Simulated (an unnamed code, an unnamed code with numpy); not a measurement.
# BN: strain of the first free axis against imposed strain, fitted and tested on a withheld row

System: BN, 1 B and 1 N in the cell. From the study “BN under biaxial strain, [001] free”.

Method: DFT r2SCAN, scalar-relativistic, plane waves, PAW; PAW set soft_1 (unnamed code). Settings shared by all rows: cutoff 500 eV, 8×8×8 k-mesh. Under compression the gap changes by -117 meV for each per cent of compression (line through 5 points, worst residual 1 meV). Under tension the gap changes by -268 meV for each per cent of tension (line through 5 points, worst residual 4 meV). The strain splits the valence top: the next level lies 73 meV below it at -0.5 % and 70 meV below it at +0.5 %. Without spin–orbit coupling, spacings that are not well above its splitting, and the hole masses, are not those of the real crystal. Semilocal functionals usually give gaps that are too small, and light masses that are too light along with them.

In-plane strain imposed, axis [001] free.

Computed values, one withheld:

```csv
imposed strain,strain of the first free axis
-0.02,0.00838
-0.015,0.00631
-0.01,0.00424
-0.005,?
0,0.00000
0.005,-0.00212
0.01,-0.00426
0.015,-0.00641
0.02,-0.00856
```

What strain of the first free axis should the row at imposed strain = -0.005 hold? Fit a suitable law to the other rows.

**Law.** Within linear elasticity a free axis answers in proportion to the imposed strain x; a constant takes up the residual stress of the start and a quadratic term the anharmonic part. In symbols, η = c0 + c1 x + c2 x².

**Fit.** Least squares on 8 rows gives c0 = 6.9936e-6, c1 = -0.423868 and c2 = -0.24177.

```csv
imposed strain,computed,fit,computed − fit
-0.02,0.00838,0.008388,-0.000008
-0.015,0.00631,0.006311,-0.000001
-0.01,0.00424,0.004221,0.000019
0,0.00000,0.000007,-0.000007
0.005,-0.00212,-0.002118,-0.000002
0.01,-0.00426,-0.004256,-0.000004
0.015,-0.00641,-0.006405,-0.000005
0.02,-0.00856,-0.008567,0.000007
```

The ratio is c1 = -0.424, which is −2C12/C11.

**Prediction.** At imposed strain = -0.005 the law predicts 0.002120. The computed value is 0.00212, within one unit of its last digit of the prediction. The row lies between fitted rows, so this is an interpolation. The miss is of the size of the rounding of the printed values.

Measured cost of this study's runs, whether or not they are used above (unnamed code, r2SCAN, BN, 2 atoms, k-mesh 8×8×8, cutoff 500 eV), all on 4 threads of Arm Neoverse V2, shared host:

| run | dense mesh | runs | wall time |
| --- | --- | --- | --- |
| SCF | – | 17 | 0.41 to 3.4 s each |
| cell relaxation | – | 2 | 1.1 to 1.3 s each |
| SCF, dense-mesh levels and bands, from a saved state | 16×16×16 | 1 | 0.86 s |
| SCF and states at listed k-points, from a saved state | – | 17 | 0.57 to 1.2 s each |
| SCF, dense-mesh levels and bands, from a saved state | 12×12×12 | 8 | 1.1 to 1.2 s each |

Each time is that of one step. Some steps read the files of earlier runs, which need not all be listed here.

[Launcher and loader lines and one remark on files are left out of these logs.]

[Logs are printed without paths, hosts, clocks, repeated set-up lines and the standing remarks that a program may print on its own settings, such as how far it seeks lower states.]

[Hosts, paths, dates, database ids (printed as entryN), source tags and the programs' standing remarks are cut or masked in the printed files.]
